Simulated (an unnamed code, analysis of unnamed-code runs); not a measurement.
# SiO2 (P3_121): the host for defect calculations, part 3 of 3

Before any defect goes in: SiO2 (P3_121) at rest, and how it screens a charge.

unnamed code; plane-wave PAW DFT, PBEsol; relaxation of the host's cell and atoms (the session's first sound run).

So far. Step 3 (Dielectric tensors of the host): The principal values of the electronic dielectric tensor are 2.48, 2.48 and 2.52. The principal values of the static dielectric tensor are 4.62, 4.62 and 4.84.

## Step 5: Defect free supercell relaxed from displaced atoms

This step: plane-wave PAW DFT, PBEsol; relaxation of the defect-free supercell from random displacements, a test of the host's stability (unnamed code).

Contents of pristine.rattled/input.yaml:

```yaml
crystal:
  lattice:
    - [9.9016388347, 0.0, 0.0]
    - [-4.9508194174, 8.5750707699, 0.0]
    - [0.0, 0.0, 10.8858796]
  atoms:
    - { symbol: Si, position: [0.23535675, 0.0, 0.1666666666] }
    - { symbol: Si, position: [0.0, 0.23535675, 0.3333333334] }
    - { symbol: Si, position: [0.26464325, 0.26464325, 0.0] }
    - { symbol: O, position: [0.20633475, 0.1332126, 0.1070603] }
    - { symbol: O, position: [0.3667874, 0.07312215, 0.2737269666] }
    - { symbol: O, position: [0.42687785, 0.29366525, 0.4403936334] }
    - { symbol: O, position: [0.1332126, 0.20633475, 0.3929397] }
    - { symbol: O, position: [0.07312215, 0.3667874, 0.2262730334] }
    - { symbol: O, position: [0.29366525, 0.42687785, 0.0596063666] }
    - { symbol: Si, position: [0.23535675, 0.0, 0.6666666666] }
    - { symbol: Si, position: [0.0, 0.23535675, 0.8333333333] }
    - { symbol: Si, position: [0.26464325, 0.26464325, 0.5] }
    - { symbol: O, position: [0.20633475, 0.1332126, 0.6070603] }
    - { symbol: O, position: [0.3667874, 0.07312215, 0.7737269666] }
    - { symbol: O, position: [0.42687785, 0.29366525, 0.9403936334] }
    - { symbol: O, position: [0.1332126, 0.20633475, 0.8929397] }
    - { symbol: O, position: [0.07312215, 0.3667874, 0.7262730334] }
    - { symbol: O, position: [0.29366525, 0.42687785, 0.5596063666] }
    - { symbol: Si, position: [0.23535675, 0.5, 0.1666666666] }
    - { symbol: Si, position: [0.0, 0.73535675, 0.3333333334] }
    - { symbol: Si, position: [0.26464325, 0.76464325, 0.0] }
    - { symbol: O, position: [0.20633475, 0.6332126, 0.1070603] }
    - { symbol: O, position: [0.3667874, 0.57312215, 0.2737269666] }
    - { symbol: O, position: [0.42687785, 0.79366525, 0.4403936334] }
    - { symbol: O, position: [0.1332126, 0.70633475, 0.3929397] }
    - { symbol: O, position: [0.07312215, 0.8667874, 0.2262730334] }
    - { symbol: O, position: [0.29366525, 0.92687785, 0.0596063666] }
    - { symbol: Si, position: [0.23535675, 0.5, 0.6666666666] }
    - { symbol: Si, position: [0.0, 0.73535675, 0.8333333333] }
    - { symbol: Si, position: [0.26464325, 0.76464325, 0.5] }
    - { symbol: O, position: [0.20633475, 0.6332126, 0.6070603] }
    - { symbol: O, position: [0.3667874, 0.57312215, 0.7737269666] }
    - { symbol: O, position: [0.42687785, 0.79366525, 0.9403936334] }
    - { symbol: O, position: [0.1332126, 0.70633475, 0.8929397] }
    - { symbol: O, position: [0.07312215, 0.8667874, 0.7262730334] }
    - { symbol: O, position: [0.29366525, 0.92687785, 0.5596063666] }
    - { symbol: Si, position: [0.73535675, 0.0, 0.1666666666] }
    - { symbol: Si, position: [0.5, 0.23535675, 0.3333333334] }
    - { symbol: Si, position: [0.76464325, 0.26464325, 0.0] }
    - { symbol: O, position: [0.70633475, 0.1332126, 0.1070603] }
    - { symbol: O, position: [0.8667874, 0.07312215, 0.2737269666] }
    - { symbol: O, position: [0.92687785, 0.29366525, 0.4403936334] }
    - { symbol: O, position: [0.6332126, 0.20633475, 0.3929397] }
    - { symbol: O, position: [0.57312215, 0.3667874, 0.2262730334] }
    - { symbol: O, position: [0.79366525, 0.42687785, 0.0596063666] }
    - { symbol: Si, position: [0.73535675, 0.0, 0.6666666666] }
    - { symbol: Si, position: [0.5, 0.23535675, 0.8333333333] }
    - { symbol: Si, position: [0.76464325, 0.26464325, 0.5] }
    - { symbol: O, position: [0.70633475, 0.1332126, 0.6070603] }
    - { symbol: O, position: [0.8667874, 0.07312215, 0.7737269666] }
    - { symbol: O, position: [0.92687785, 0.29366525, 0.9403936334] }
    - { symbol: O, position: [0.6332126, 0.20633475, 0.8929397] }
    - { symbol: O, position: [0.57312215, 0.3667874, 0.7262730334] }
    - { symbol: O, position: [0.79366525, 0.42687785, 0.5596063666] }
    - { symbol: Si, position: [0.73535675, 0.5, 0.1666666666] }
    - { symbol: Si, position: [0.5, 0.73535675, 0.3333333334] }
    - { symbol: Si, position: [0.76464325, 0.76464325, 0.0] }
    - { symbol: O, position: [0.70633475, 0.6332126, 0.1070603] }
    - { symbol: O, position: [0.8667874, 0.57312215, 0.2737269666] }
    - { symbol: O, position: [0.92687785, 0.79366525, 0.4403936334] }
    - { symbol: O, position: [0.6332126, 0.70633475, 0.3929397] }
    - { symbol: O, position: [0.57312215, 0.8667874, 0.2262730334] }
    - { symbol: O, position: [0.79366525, 0.92687785, 0.0596063666] }
    - { symbol: Si, position: [0.73535675, 0.5, 0.6666666666] }
    - { symbol: Si, position: [0.5, 0.73535675, 0.8333333333] }
    - { symbol: Si, position: [0.76464325, 0.76464325, 0.5] }
    - { symbol: O, position: [0.70633475, 0.6332126, 0.6070603] }
    - { symbol: O, position: [0.8667874, 0.57312215, 0.7737269666] }
    - { symbol: O, position: [0.92687785, 0.79366525, 0.9403936334] }
    - { symbol: O, position: [0.6332126, 0.70633475, 0.8929397] }
    - { symbol: O, position: [0.57312215, 0.8667874, 0.7262730334] }
    - { symbol: O, position: [0.79366525, 0.92687785, 0.5596063666] }
basis:
  ecutwfc: 420
  xc_grid: 2
hamiltonian:
  xc: pbesol
kpoints:
  mp_grid: { grid: [1, 1, 1] }
scf:
  occupations: { method: fermi_dirac, width: 0.01 }
  max_iter: 80
output:
  forces: true
relax:
  f_tol: 0.01
  max_steps: 120
  random_displacement: { amplitude: 0.08, seed: 57 }
checkpoint:
  write: "../pristine.rattled.run"
  compress: false
  write_wavefunctions: false
  write_every: 100000
```

Run with:

```console
$ dft run input.yaml --threads 4 --pin off --max-ram 7536MiB --backend cpu --events-out ev --progress --plain --runs-dir out
```

Numbers of over 12 decimals in the logs are rounded to 6 here.

The log of the run:

```text
[...]
Crystal: 72 atoms, lattice volume = 924.290 Å³
Basis set: ecut = 420 eV, 18049 PW (Γ), exchange–correlation on 144×144×150 points (8 copies of the dense FFT grid, shifted against one another)
Bands: 264, of which v1, the nominal top of the filled ones, is band 192 counted from 1 (191 counted from 0)
Symmetry: 1 space group operations
k-points: 1
[...]
SCF iter   1: F=—  HF=-41910.762820 eV  |F-HF|=—  |Δ(HF+E_count)|=         —  Δρ=1.21e-2  dr2=1.05e0  ethr=1.77e-3  ⟨swp⟩=7.0  Hψ=1277  notcnv=0  defer=35
[...]
SCF iter   7: F=-41910.468823 eV  HF=-41910.468823 eV  |F-HF|=9.99e-8  |Δ(HF+E_count)|=   7.58e-6  Δρ=1.16e-5  dr2=9.60e-7  ethr=6.51e-10  ⟨swp⟩=4.0  Hψ=792  notcnv=0
SCF 1 converged in 7 iterations: F = -41910.468823 eV  dr2 = 9.60e-7
[...]
relax step   1: F+E_penalty+E_count = -41910.46882334 eV  Δ(F+E_penalty+E_count) = +0.000e0 eV  max|allowed force component| = 7.495e0 eV/Å  Δτ_max = 0.0000 Å  (7 SCF iters, dr2 threshold 2.50e-6 eV, accepted)
[... the SCF cycles and remarks between the steps are left out from here to the last step ...]
relax step   2: F+E_penalty+E_count = -41915.42030842 eV  Δ(F+E_penalty+E_count) = -4.951e0 eV  max|allowed force component| = 4.506e0 eV/Å  Δτ_max = 0.0485 Å  (6 SCF iters, dr2 threshold 1.00e-4 eV, accepted)
relax step   3: F+E_penalty+E_count = -41918.66926260 eV  Δ(F+E_penalty+E_count) = -3.249e0 eV  max|allowed force component| = 1.131e-1 eV/Å  Δτ_max = 0.0890 Å  (7 SCF iters, dr2 threshold 1.00e-4 eV, accepted)
relax step   4: F+E_penalty+E_count = -41918.68359318 eV  Δ(F+E_penalty+E_count) = -1.433e-2 eV  max|allowed force component| = 4.946e-3 eV/Å  Δτ_max = 0.0443 Å  (7 SCF iters, dr2 threshold 7.99e-7 eV, accepted)
[...]
SCF iter   2: F=-41918.683593 eV  HF=-41918.683593 eV  |F-HF|=4.46e-8  |Δ(HF+E_count)|=   3.36e-5  Δρ=1.60e-6  dr2=2.45e-8  ethr=1.46e-11  ⟨swp⟩=4.0  Hψ=789  notcnv=0
SCF 5 converged in 2 iterations: F = -41918.683593 eV  dr2 = 2.45e-8
relax step   5: F+E_penalty+E_count = -41918.68359319 eV  Δ(F+E_penalty+E_count) = -1.040e-8 eV  max|allowed force component| = 4.928e-3 eV/Å  Δτ_max = 0.0000 Å  (2 SCF iters, accepted)
SCF converged after 2 iterations
Free energy (F): -41918.683593 eV
[...]
Internal energy: -41918.683593 eV  (E = F + TS)
E sigma→0 (E₀):  -41918.683593 eV
Fermi energy:    5.111458 eV
[...]
--- Forces (eV/Å), atoms counted from 1 ---
  atom   1  Si     0.00060422    -0.00000397     0.00238370
  atom   2  Si    -0.00104162     0.00191612     0.00219462
  atom   3  Si     0.00050684    -0.00375991    -0.00078050
  atom   4  O     -0.00162907    -0.00290615    -0.00107949
  atom   5  O     -0.00269019    -0.00035655    -0.00299999
  atom   6  O      0.00040551     0.00220431    -0.00173480
  atom   7  O      0.00100449     0.00111354    -0.00279722
  atom   8  O     -0.00269073     0.00109288    -0.00027701
  atom   9  O     -0.00325855    -0.00141829    -0.00081517
  atom  10  Si     0.00176924     0.00034067    -0.00143326
  atom  11  Si    -0.00090211    -0.00052353    -0.00094060
  atom  12  Si    -0.00189190    -0.00078866    -0.00103769
  atom  13  O      0.00121213     0.00177471    -0.00213659
  atom  14  O     -0.00199535     0.00196745     0.00126617
  atom  15  O      0.00164593     0.00020149     0.00274738
  atom  16  O      0.00304071     0.00121557    -0.00148819
  atom  17  O     -0.00115495    -0.00492787    -0.00256676
  atom  18  O      0.00011829     0.00254384     0.00012704
  atom  19  Si     0.00248130    -0.00162763     0.00158189
  atom  20  Si    -0.00164054     0.00040674     0.00260418
  atom  21  Si     0.00020283    -0.00285948    -0.00000294
  atom  22  O     -0.00105063     0.00088210    -0.00106714
  atom  23  O      0.00082973    -0.00072745    -0.00223551
  atom  24  O      0.00168888    -0.00177870     0.00067611
  atom  25  O      0.00168534    -0.00021573     0.00001215
  atom  26  O     -0.00099472    -0.00089022    -0.00108193
  atom  27  O     -0.00117625     0.00246535    -0.00087359
  atom  28  Si     0.00424049    -0.00012199    -0.00063832
  atom  29  Si    -0.00259740     0.00323770    -0.00325582
  atom  30  Si     0.00019588    -0.00213151     0.00167852
  atom  31  O     -0.00247008     0.00080891     0.00232960
  atom  32  O     -0.00267097    -0.00187054     0.00170132
  atom  33  O     -0.00190088     0.00062710    -0.00039133
  atom  34  O      0.00187317     0.00000156     0.00004844
  atom  35  O     -0.00038702     0.00022414     0.00206351
  atom  36  O      0.00231649     0.00061572     0.00253021
  atom  37  Si     0.00310086    -0.00134115     0.00140114
  atom  38  Si    -0.00085467     0.00365627     0.00192904
  atom  39  Si     0.00149690    -0.00374026    -0.00233386
  atom  40  O     -0.00074771     0.00289765    -0.00046305
[...]
atom  61  O      0.00095680     0.00004148    -0.00064950
  atom  62  O     -0.00140541     0.00056994     0.00157602
  atom  63  O     -0.00067751    -0.00030265     0.00125262
  atom  64  Si     0.00137134     0.00121744    -0.00116671
  atom  65  Si     0.00052214    -0.00105019     0.00026748
  atom  66  Si    -0.00281500    -0.00123272    -0.00017855
  atom  67  O     -0.00017779     0.00024026    -0.00218997
  atom  68  O      0.00121576    -0.00075873    -0.00064189
  atom  69  O     -0.00066612     0.00089788    -0.00164684
  atom  70  O     -0.00007585    -0.00085537     0.00022453
  atom  71  O     -0.00111243    -0.00214180    -0.00160094
  atom  72  O      0.00042724     0.00159526     0.00006086
  max |Σ_I F_I| component: 8.02e-6 eV/Å
--- Relaxed structure (5 steps of the walk, 5 accepted, 0 SCFs on fresh bases) ---
  F+E_penalty+E_count = -41918.68359319 eV   max|allowed force component| = 4.928e-3 eV/Å
  atoms:
    - { symbol: Si, position: [0.235356, -0.000208, 0.167361] }
    - { symbol: Si, position: [-0.000212, 0.234750, 0.333879] }
    - { symbol: Si, position: [0.264685, 0.264668, 0.000688] }
    - { symbol: O, position: [0.206661, 0.133118, 0.107608] }
    - { symbol: O, position: [0.367097, 0.072780, 0.274201] }
    - { symbol: O, position: [0.426076, 0.292523, 0.441555] }
    - { symbol: O, position: [0.132539, 0.205321, 0.393851] }
    - { symbol: O, position: [0.073054, 0.365964, 0.226699] }
    - { symbol: O, position: [0.294515, 0.427047, 0.060566] }
    - { symbol: Si, position: [0.234428, -0.000759, 0.667386] }
    - { symbol: Si, position: [-0.000239, 0.235703, 0.834276] }
    - { symbol: Si, position: [0.263870, 0.263775, 0.500983] }
    - { symbol: O, position: [0.205017, 0.132337, 0.608069] }
    - { symbol: O, position: [0.366258, 0.072257, 0.774138] }
    - { symbol: O, position: [0.426455, 0.293605, 0.940264] }
    - { symbol: O, position: [0.132449, 0.206255, 0.894312] }
    - { symbol: O, position: [0.073281, 0.367701, 0.727701] }
    - { symbol: O, position: [0.293048, 0.426077, 0.560493] }
    - { symbol: Si, position: [0.235277, 0.499577, 0.167406] }
    - { symbol: Si, position: [-0.000501, 0.735153, 0.333822] }
    - { symbol: Si, position: [0.264369, 0.764091, 0.000772] }
    - { symbol: O, position: [0.205900, 0.632487, 0.107691] }
    - { symbol: O, position: [0.366310, 0.572645, 0.274725] }
    - { symbol: O, position: [0.426478, 0.794217, 0.440516] }
    - { symbol: O, position: [0.132310, 0.705640, 0.393576] }
    - { symbol: O, position: [0.073027, 0.867104, 0.227191] }
    - { symbol: O, position: [0.293469, 0.926264, 0.060506] }
    - { symbol: Si, position: [0.235301, 0.500026, 0.667279] }
    - { symbol: Si, position: [-0.000450, 0.734521, 0.834252] }
    - { symbol: Si, position: [0.264113, 0.764464, 0.500345] }
    - { symbol: O, position: [0.206167, 0.632920, 0.607250] }
    - { symbol: O, position: [0.367483, 0.573469, 0.773724] }
    - { symbol: O, position: [0.426585, 0.793265, 0.941062] }
    - { symbol: O, position: [0.132765, 0.705528, 0.893843] }
    - { symbol: O, position: [0.072416, 0.865982, 0.727207] }
    - { symbol: O, position: [0.292760, 0.926481, 0.560084] }
    - { symbol: Si, position: [0.735068, -0.000517, 0.167292] }
    - { symbol: Si, position: [0.499604, 0.235045, 0.334236] }
    - { symbol: Si, position: [0.763676, 0.263987, 0.000768] }
    - { symbol: O, position: [0.705659, 0.132409, 0.107672] }
    - { symbol: O, position: [0.866437, 0.072538, 0.274386] }
    - { symbol: O, position: [0.927012, 0.293817, 0.440644] }
    - { symbol: O, position: [0.633293, 0.206548, 0.393505] }
    - { symbol: O, position: [0.572217, 0.367210, 0.227688] }
    - { symbol: O, position: [0.792042, 0.425886, 0.060486] }
    - { symbol: Si, position: [0.735360, 0.000196, 0.667339] }
    - { symbol: Si, position: [0.499439, 0.234514, 0.833703] }
    - { symbol: Si, position: [0.764875, 0.264791, 0.500406] }
    - { symbol: O, position: [0.706254, 0.133065, 0.607213] }
    - { symbol: O, position: [0.867159, 0.073661, 0.774055] }
    - { symbol: O, position: [0.926111, 0.293838, 0.941019] }
    - { symbol: O, position: [0.632064, 0.205013, 0.893828] }
    - { symbol: O, position: [0.572975, 0.365833, 0.726595] }
    - { symbol: O, position: [0.794275, 0.427019, 0.560287] }
    - { symbol: Si, position: [0.734302, 0.499680, 0.167391] }
    - { symbol: Si, position: [0.499551, 0.735001, 0.334101] }
    - { symbol: Si, position: [0.764419, 0.764402, 0.000643] }
    - { symbol: O, position: [0.705168, 0.632672, 0.107507] }
    - { symbol: O, position: [0.866534, 0.573127, 0.273812] }
    - { symbol: O, position: [0.926210, 0.793446, 0.440742] }
    - { symbol: O, position: [0.632218, 0.705656, 0.394318] }
    - { symbol: O, position: [0.572930, 0.866059, 0.226815] }
    - { symbol: O, position: [0.793927, 0.926767, 0.060322] }
    - { symbol: Si, position: [0.735227, 0.499455, 0.667349] }
    - { symbol: Si, position: [0.500081, 0.735539, 0.833900] }
    - { symbol: Si, position: [0.764208, 0.764208, 0.500922] }
    - { symbol: O, position: [0.706072, 0.632618, 0.607837] }
    - { symbol: O, position: [0.866369, 0.572294, 0.774632] }
    - { symbol: O, position: [0.926642, 0.793029, 0.941320] }
    - { symbol: O, position: [0.633290, 0.706466, 0.893408] }
    - { symbol: O, position: [0.573133, 0.867646, 0.727376] }
    - { symbol: O, position: [0.793522, 0.926416, 0.560727] }
```

Wall time 13 s (4 threads of Intel Xeon Platinum 8488C (Sapphire Rapids), shared host); peak memory 1.1 GiB; 46 s of CPU time.

The steps of the relaxation:

```
step  energy less that of the first step (eV)  largest force component (eV/Å)
   1                                   0.0000                          7.4955
   2                                  -4.9515                          4.5058
   3                                  -8.2004                          0.1131
   4                                  -8.2148                          0.0049
   5                                  -8.2148                          0.0049
```

The atoms that moved most (Å, from the sites as typed, ahead of the random displacement, the mean shift of all atoms taken out):

```
atom      dx      dy      dz  length
 O44  -0.009   0.006   0.008   0.014
 O17  -0.001   0.011   0.008   0.013
 O32   0.007   0.006  -0.008   0.012
 O71  -0.002   0.010   0.005   0.011
 O45  -0.009  -0.006   0.002   0.011
 O24  -0.005   0.008  -0.006   0.011
  O9   0.009   0.004   0.003   0.011
 O16  -0.005   0.002   0.007   0.009
```

The relaxation ends 114 meV an atom lower than the displaced start, with a largest force component of 0.0049 eV/Å.

## Step 6: Results

```
primitive cell vectors, lengths                                      : 4.951, 4.951, 5.443 Å
electronic dielectric constant                                       : principal values (2.48, 2.48, 2.52)
static dielectric constant                                           : principal values (4.62, 4.62, 4.84)
gap on the k-mesh of the response run (PBEsol)                       : 5.72 eV
supercell relaxed in its symmetry less the displaced and relaxed one : 0.000 eV
```

Step 5: The energy fell by 8.215 eV from the randomly displaced start; against the sites as typed, O44 ends farthest off, by 0.01 Å, once the mean shift is taken out. The displaced cell ends within 0.01 eV of the symmetric one relaxed in its symmetry, so no lower structure shows in this supercell. The k-mesh can miss the band edges, so this gap is an upper bound at this level. All at zero temperature.

[Logs are printed without paths, hosts, clocks, repeated set-up lines and the standing remarks that a program may print on its own settings, such as how far it seeks lower states.]

[Hosts, paths, dates, database ids (printed as entryN), source tags and the programs' standing remarks are cut or masked in the printed files.]

[Runs of the host that timed out are not shown.]

[For some hosts the program warned that the k-mesh of the response run may be too coarse for force constants and the static dielectric constant; such warnings are not always shown.]
